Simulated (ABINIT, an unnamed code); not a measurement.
# A GW chain in ABINIT: Be3N2 (P6_3/mmc), part 3 of 3

Wanted: ground state, empty states, screening and self-energy for Be3N2 (P6_3/mmc).

ABINIT 10.8.3; PBEsol and many-body steps on it, plane waves. Known limits of the many-body steps: not at the basis limit; coarse k mesh.

So far. Step 3 (Bands along the symmetry lines): The gap is 3.248 eV, −0.163 eV from the run before at this level. Step 4 (Empty states on the mesh, 3×3×1 mesh, 247 bands): On this mesh the gap is 4.575 eV. The earlier step found 3.410 eV, so this mesh misses an edge.

## 5. Screening, 3×3×1 mesh, 225 bands, screening to 217.7 eV

The RPA dielectric matrix is built and inverted for each q.

This step: RPA screening on PBEsol, plane waves, norm-conserving pseudopotentials.

File run.abi:

```
acell 3*1.0 Angstrom
rprim 
  2.841679226310 0.000000000023 0.000000000000
  -1.420839613175 2.460966399380 0.000000000000
  0.000000000000 0.000000000000 9.746841010000
ntypat 2
znucl 4 7
natom 10
typat 1 1 1 1 1 1 2 2 2 2
xred 
  0.333333333333 0.666666666667 0.078485970000
  0.666666666667 0.333333333333 0.578485970000
  0.666666666667 0.333333333333 0.921514030000
  0.333333333333 0.666666666667 0.421514030000
  0.000000000000 0.000000000000 0.250000000000
  0.000000000000 0.000000000000 0.750000000000
  0.000000000000 0.000000000000 0.000000000000
  0.000000000000 0.000000000000 0.500000000000
  0.333333333333 0.666666666667 0.250000000000
  0.666666666667 0.333333333333 0.750000000000
pp_dirpath "pseudos"
pseudos "Be.upf, N.upf"
ecut 38
ngkpt 3 3 1
nshiftk 1
shiftk 0 0 0
kptopt 1
chksymbreak 0
istwfk *1
occopt 1
irdwfk 1
optdriver 3
nband 225
ecuteps 8
inclvkb 2
awtr 1
symchi 1
indata_prefix "in"
outdata_prefix "out"
tmpdata_prefix "tmp"
```

The run is started by

```bash
OMP_NUM_THREADS=1 mpirun -n 4 abinit run.abi > log
```

Numbers of over 12 decimals in the logs are rounded to 6 here.

What it wrote:

```text
.Version 10.8.3 of ABINIT. v10.8.2 released Aug 2026.

 Symmetries : space group P6_3/m m c (#194); Bravais hP (primitive hexag.)
[... echo of the input left out ...]
== DATASET  1 ==================================================================
-   mpi_nproc: 4, omp_nthreads: 1 (-1 if OMP is not activated)

--- !DatasetInfo
iteration_state: {dtset: 1, }
dimensions: {natom: 10, nkpt: 3, mband: 225, nsppol: 1, nspinor: 1, nspden: 1, mpw: 5169, }
cutoff_energies: {ecut:  38.0, pawecutdg:  -1.0, }
electrons: {nelect:   4.40000000E+01, charge:   0.00000000E+00, occopt:   1.00000000E+00, tsmear:   1.00000000E-02, }

 SCREENING: Calculation of the susceptibility and dielectric matrices

 Based on a program developped by R.W. Godby, V. Olevano, G. Onida, and L. Reining.
 Incorporated in ABINIT by V. Olevano, G.-M. Rignanese, and M. Torrent.
.Using double precision arithmetic ; gwpc =  8

[... cell and pseudopotentials left out ...]
--------------------------------------------------------------------------------

 ==== K-mesh for the wavefunctions ====
 Number of points in the irreducible wedge :     3
[... list of points left out ...]
 Together with 24 symmetry operations and time-reversal symmetry
 yields     9 points in the full Brillouin Zone.

 ==== Q-mesh for the screening function ====
 Number of points in the irreducible wedge :     3
[... list of points left out ...]
 Together with 24 symmetry operations and time-reversal symmetry
 yields     9 points in the full Brillouin Zone.

 setmesh: FFT mesh size selected  =    24x   24x   80
          total number of points  =        46080

 vcoul_init : cutoff-mode = AUXILIARY_FUNCTION
 q-points for optical limit:   1
     1)      0.000010    0.000020    0.000030

- screening: taking advantage of time-reversal symmetry
- Maximum band index for partially occupied states nbvw = 22
- Remaining bands to be divided among processors   nbcw = 203
- Number of bands treated by each node ~50

 Number of electrons calculated from density =   44.0000; Expected =   44.0000
 average of density, n =  0.095656
 r_s =    1.3564
 omega_plasma =   29.8340 [eV]

 calculating chi0 at frequencies [eV] :
  1    0.000000E+00    0.000000E+00
  2    0.000000E+00    2.983399E+01

--------------------------------------------------------------------------------
  q-point number  1        q = ( 0.000000, 0.000000, 0.000000) [r.l.u.]
--------------------------------------------------------------------------------
[... chi0 elements left out ...]
 For q-point:  0.000010 0.000020 0.000030
  dielectric constant =   5.1088
  dielectric constant without local fields =   5.5606

  Average fulfillment of the sum rule on Im[epsilon] for q-point    1 :     84.88  [%]
[... wings left out ...]
  q-point number  2        q = ( 0.333333, 0.000000, 0.000000) [r.l.u.]
--------------------------------------------------------------------------------
[... chi0 elements left out ...]
  Average fulfillment of the sum rule on Im[epsilon] for q-point    2 :     82.99  [%]

 [... 1 further q-points ...]
```

This step gave:

| Property | Result |
| --- | --- |
| ε∞ with local fields, on this mesh, along the program's q direction | 5.109 |
| the same without local fields | 5.561 |
| plasma frequency | 29.83 eV |
| plane waves in the screening matrix | 509 |

Local fields lower ε∞ by 8 %. On a Γ-centred mesh this coarse the value itself is usually too large, while a short band sum pulls it down.

## 6. Self-energy, 3×3×1 mesh, 225 bands, screening to 217.7 eV

The self-energy is evaluated for the states that the input lists, and the levels follow from it, in one-shot runs by the linearised quasiparticle equation.

This step: G0W0 on PBEsol, plane waves, norm-conserving pseudopotentials.

Edit run.abi of step 5 so:

```diff
@@ -31,8 +31,17 @@
 irdwfk 1
-optdriver 3
+optdriver 4
 nband 225
+gwcalctyp 0
+ecutsigx 38
+symsigma 1
+nkptgw 2
+kptgw 
+  0.0000000000 0.0000000000 0.0000000000
+  0.3333333333 0.0000000000 0.0000000000
+bdgw 
+  21 24
+  21 24
 ecuteps 8
-inclvkb 2
-awtr 1
-symchi 1
+irdscr 1
+ppmodel 1
 indata_prefix "in"
```

What it wrote:

```text
.Version 10.8.3 of ABINIT. v10.8.2 released Aug 2026.

 Symmetries : space group P6_3/m m c (#194); Bravais hP (primitive hexag.)
[... echo of the input left out ...]
== DATASET  1 ==================================================================
-   mpi_nproc: 4, omp_nthreads: 1 (-1 if OMP is not activated)

--- !DatasetInfo
iteration_state: {dtset: 1, }
dimensions: {natom: 10, nkpt: 3, mband: 225, nsppol: 1, nspinor: 1, nspden: 1, mpw: 5169, }
cutoff_energies: {ecut:  38.0, pawecutdg:  -1.0, }
electrons: {nelect:   4.40000000E+01, charge:   0.00000000E+00, occopt:   1.00000000E+00, tsmear:   1.00000000E-02, }

 SIGMA: Calculation of the GW corrections

 Based on a program developped by R.W. Godby, V. Olevano, G. Onida, and L. Reining.
 Incorporated in ABINIT by V. Olevano, G.-M. Rignanese, and M. Torrent.
.Using double precision arithmetic ; gwpc =  8

[... cell and pseudopotentials left out ...]
--------------------------------------------------------------------------------

 ==== K-mesh for the wavefunctions ====
 Number of points in the irreducible wedge :     3
[... list of points left out ...]
 Together with 24 symmetry operations and time-reversal symmetry
 yields     9 points in the full Brillouin Zone.

 ==== Q-mesh for screening function ====
 Number of points in the irreducible wedge :     3
[... list of points left out ...]
 Together with 24 symmetry operations and time-reversal symmetry
 yields     9 points in the full Brillouin Zone.

 vcoul_init : cutoff-mode = AUXILIARY_FUNCTION
 q-points for optical limit:   1
     1)      0.000010    0.000020    0.000030
 setmesh: FFT mesh size selected  =    25x   25x  108
          total number of points  =        67500

 Number of electrons calculated from density =   44.0000; Expected =   44.0000
 average of density, n =  0.095656
 r_s =    1.3564
 omega_plasma =   29.8340 [eV]

 === KS Band Gaps ===
  >>>> For spin  1
   Minimum direct gap =   5.6488 [eV], located at k-point      :   0.3333  0.0000  0.0000
   Fundamental gap    =   4.5748 [eV], Top of valence bands at :   0.0000  0.0000  0.0000
                                       Bottom of conduction at :   0.3333  0.0000  0.0000
 SIGMA fundamental parameters:
 PLASMON POLE MODEL  1
 number of plane-waves for SigmaX                 5169
 number of plane-waves for SigmaC and W            509
 number of plane-waves for wavefunctions          5169
 number of bands                                   225
 number of independent spin polarizations            1
 number of spinorial components                      1
 number of k-points in IBZ                           3
 number of q-points in IBZ                           3
 number of symmetry operations                      24
 number of k-points in BZ                            9
 number of q-points in BZ                            9
 number of frequencies for dSigma/dE                 9
 frequency step for dSigma/dE [eV]                0.25
 number of omega for Sigma on real axis              0
 max omega for Sigma on real axis  [eV]           0.00
 zcut for avoiding poles [eV]                     0.10

 EPSILON^-1 parameters (SCR file):
 dimension of the eps^-1 matrix on file            509
 dimension of the eps^-1 matrix used               509
 number of plane-waves for wavefunctions          5169
 number of bands                                   225
 number of q-points in IBZ                           3
 number of frequencies                               2
 number of real frequencies                          1
 number of imag frequencies                          1

 matrix elements of self-energy operator (all in [eV])

 Perturbative Calculation

--- !SelfEnergy_ee
iteration_state: {dtset: 1, }
kpoint     : [   0.000,    0.000,    0.000, ]
spin       : 1
KS_gap     :    6.089
QP_gap     :    7.722
Delta_QP_KS:    1.633
data: !SigmaeeData |
     Band     E0 <VxcDFT>   SigX SigC(E0)      Z dSigC/dE  Sig(E)    E-E0       E
       21   5.713 -17.596 -21.913   3.310   0.803  -0.245 -18.405  -0.809   4.905
       22   5.713 -17.596 -21.913   3.310   0.803  -0.245 -18.405  -0.809   4.905
       23  11.803 -13.756  -7.988  -4.762   0.819  -0.220 -12.932   0.824  12.627
       24  12.792 -14.083  -7.729  -5.118   0.816  -0.226 -13.075   1.008  13.800

--- !SelfEnergy_ee
iteration_state: {dtset: 1, }
kpoint     : [   0.333,    0.000,    0.000, ]
spin       : 1
KS_gap     :    5.649
QP_gap     :    7.342
Delta_QP_KS:    1.693
data: !SigmaeeData |
     Band     E0 <VxcDFT>   SigX SigC(E0)      Z dSigC/dE  Sig(E)    E-E0       E
       21   4.383 -16.476 -20.583   3.095   0.803  -0.245 -17.289  -0.813   3.570
       22   4.639 -16.964 -21.515   3.427   0.802  -0.246 -17.866  -0.902   3.737
       23  10.288 -11.928  -6.601  -4.380   0.835  -0.197 -11.137   0.791  11.079
       24  11.621 -12.067  -6.489  -4.550   0.834  -0.199 -11.210   0.857  12.479

== END DATASET(S) ==============================================================
================================================================================

 -outvars: echo values of variables after computation  --------
           etotal      0.0000000000E+00
            nband         225
             nkpt           3
          spgroup         194
 [... the other variables as echoed above ...]

 Calculation completed.
```

Numbers from this step:

- G0W0 gap on the points computed: 6.174 eV
- starting gap on the mesh: 4.575 eV
- k of the valence top: 0, 0, 0
- k of the conduction bottom: 0.3333, 0, 0
- Z at the valence top: 0.803
- Z at the conduction bottom: 0.835
- least direct G0W0 gap on the computed points: 7.342 eV

The gap on the mesh goes from 4.58 eV to 6.17 eV, a correction of +1.60 eV. The start differs from the 3.41 eV found before because the two sample other k points.

Limits: finite bands, cutoff and mesh; coarse k mesh. v1 is the top filled band, c1 the lowest empty one. The levels before and after the correction (eV, zero at the valence-band top of each column):

```tsv
	conduction bottom	valence top
Kohn-Sham	4.58	0.00
G0W0	6.17	0.00
```

```tsv
	level	energy (eV)
Kohn-Sham	Γ v2-v1	0.000
Kohn-Sham	Γ c1	6.089
Kohn-Sham	Γ c2	7.079
Kohn-Sham	(0.333 0 0) v2	-1.330
Kohn-Sham	(0.333 0 0) v1	-1.074
Kohn-Sham	(0.333 0 0) c1	4.575
Kohn-Sham	(0.333 0 0) c2	5.908
G0W0	Γ v2-v1	0.000
G0W0	Γ c1	7.722
G0W0	Γ c2	8.895
G0W0	(0.333 0 0) v2	-1.335
G0W0	(0.333 0 0) v1	-1.168
G0W0	(0.333 0 0) c1	6.174
G0W0	(0.333 0 0) c2	7.574
```

## 8. Summary of results

```
PBEsol gap                           : 3.25 eV, indirect
G0W0 gap on the mesh                 : 6.17 eV
G0W0 gap over the zone (rigid shift) : 4.85 eV
GW settings                          : 3×3×1 mesh, 225 bands, screening to 217.7 eV, Godby-Needs plasmon pole
known limits                         : not at the basis limit; coarse k mesh
```

In words: G0W0 moves the gap on the mesh from 4.58 eV to 6.17 eV (+1.60 eV), with Z of 0.80 and 0.83 at the edges. The mesh misses the band edges by 1.33 eV in all; a rigid shift gives 4.85 eV for the zone. Local fields lower the RPA ε∞ on this mesh from 5.56 to 5.11; a Γ-centred mesh this coarse tends to raise both, most where the direct gap is narrow, while a short band sum lowers them. Only 2 of the mesh's irreducible points were corrected, so a valley elsewhere could overtake. The dearest step here is «empty states on the mesh». Bands and cutoff are finite, so the gap is not at the basis limit. The miss can reach some tenths of an eV and take either sign; the mesh is an error of its own. In the G0W0 run levels were corrected at 2 k points alone, so a gap called «on the mesh» is the least over those, and an edge elsewhere would be missed. A denser mesh or path gives a starting gap of 3.25 eV: the GW mesh misses a band edge, so its gaps are not the fundamental one. The 3×3×1 mesh is coarse for this cell, which bears on the long-range parts of exchange and screening.

[Paths, hosts, dates, memory and timing lines, banners, echoed tables and standing remarks are left out of the program output.]

[Logs are printed without paths, hosts, clocks, repeated set-up lines and the standing remarks that a program may print on its own settings, such as how far it seeks lower states.]

[Runs of the session that timed out or met a known fault of the program may be left out.]

[Hosts, paths, dates, database ids (printed as entryN), source tags and the programs' standing remarks are cut or masked in the printed files.]

[G0W0 gaps are taken among the corrected bands and points alone; a level outside them can change the order at an edge.]

[Where the unnamed code stands beside ABINIT at settings called matched, ABINIT's density can come from a denser mesh and the files from another edition; pairs whose starting gaps differed by over 0.03 eV were left out, so agreement reads better than it is.]
